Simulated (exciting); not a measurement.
Consider RbCl, space group Pm-3m.

```xyz
2
Lattice="3.7400 0.0000 0.0000 0.0000 3.7400 0.0000 0.0000 0.0000 3.7400" Properties=species:S:1:pos:R:3 pbc="T T T"
Rb    0.0000    0.0000    0.0000
Cl    1.8700    1.8700    1.8700
```

Absorber: atom 1, with 8 Cl at 3.24 Å (cubic, site symmetry m-3m). Method: exciting, all-electron LAPW+lo, LDA, exchange and screened direct term (singlet BSE), 4×4×4 shifted k points, 25 conduction bands, |G+q| up to 3 bohr⁻¹ (2 in the exchange term), full RPA screening with nempty = 48, Lorentzian half width 0.64 eV.

Q: Predict the Rb L₃ near-edge structure at this level.

Bound core exciton? Yes on this mesh: the first bright state (over 5 % of the brightest) lies at -1.66 eV from the Kohn–Sham onset and at -2.23 eV from the lowest bare transition of its own mesh. Maxima (height): -0.5 eV (1.00), 6.0 eV (0.35), 13.2 eV (0.21) and 18.8 eV (0.17).

Energy from the Kohn–Sham onset, core level to the lowest empty state found on the meshes used; Im ε in relative units:

```tsv
E (eV)	Im ε
-6.5	0.02
-6.0	0.03
-5.5	0.03
-5.0	0.04
-4.5	0.05
-4.0	0.07
-3.5	0.10
-3.0	0.15
-2.5	0.26
-2.0	0.51
-1.5	0.73
-1.0	0.79
-0.5	1.00
0.0	0.68
0.5	0.40
1.0	0.32
1.5	0.29
2.0	0.26
2.5	0.24
3.0	0.23
3.5	0.24
4.0	0.24
4.5	0.23
5.0	0.24
5.5	0.29
6.0	0.35
6.5	0.30
7.0	0.25
7.5	0.22
8.0	0.20
8.5	0.18
9.0	0.16
9.5	0.16
10.0	0.16
10.5	0.15
11.0	0.15
11.5	0.17
12.0	0.18
12.5	0.19
13.0	0.21
13.5	0.21
14.0	0.20
14.5	0.19
15.0	0.18
15.5	0.17
16.0	0.18
16.5	0.17
17.0	0.16
17.5	0.14
18.0	0.15
18.5	0.16
19.0	0.16
19.5	0.14
20.0	0.12
20.5	0.11
```

A mesh of 64 points doesn't converge binding energies, and fine structure above the first lines is partly noise of the mesh. The kernel cutoff is low for a compact core orbital, so the effect of exchange is a lower bound. The zero comes from the unshifted 4×4×4 ground-state mesh; it is exact only where the band minimum lies on that mesh. The conduction states carry no spin here, so the exchange coupling to the spinor core hole is only partly held. This core level is treated alone, with no coupling to its spin–orbit partner. The structure is a published determination, not relaxed.

Wall times in the study that this comes from, which may hold more runs than are used here (exciting, LDA, LAPW, RbCl, 2 atoms, k-mesh 4×4×4), all on 2 MPI ranks of Arm Neoverse V2, shared host:

| run | empty bands | runs | wall time |
| --- | --- | --- | --- |
| SCF | – | 2 | 12 s each |
| core-level BSE | 25 | 1 | 20 min |

Each time is that of one step. Some steps read the files of earlier runs, which need not all be listed here.

[Banner, clock and machine lines of the logs are left out without a mark of their own.]

[Logs are printed without paths, hosts, clocks, repeated set-up lines and the standing remarks that a program may print on its own settings, such as how far it seeks lower states.]

[Hosts, paths, dates, database ids (printed as entryN), source tags and the programs' standing remarks are cut or masked in the printed files.]
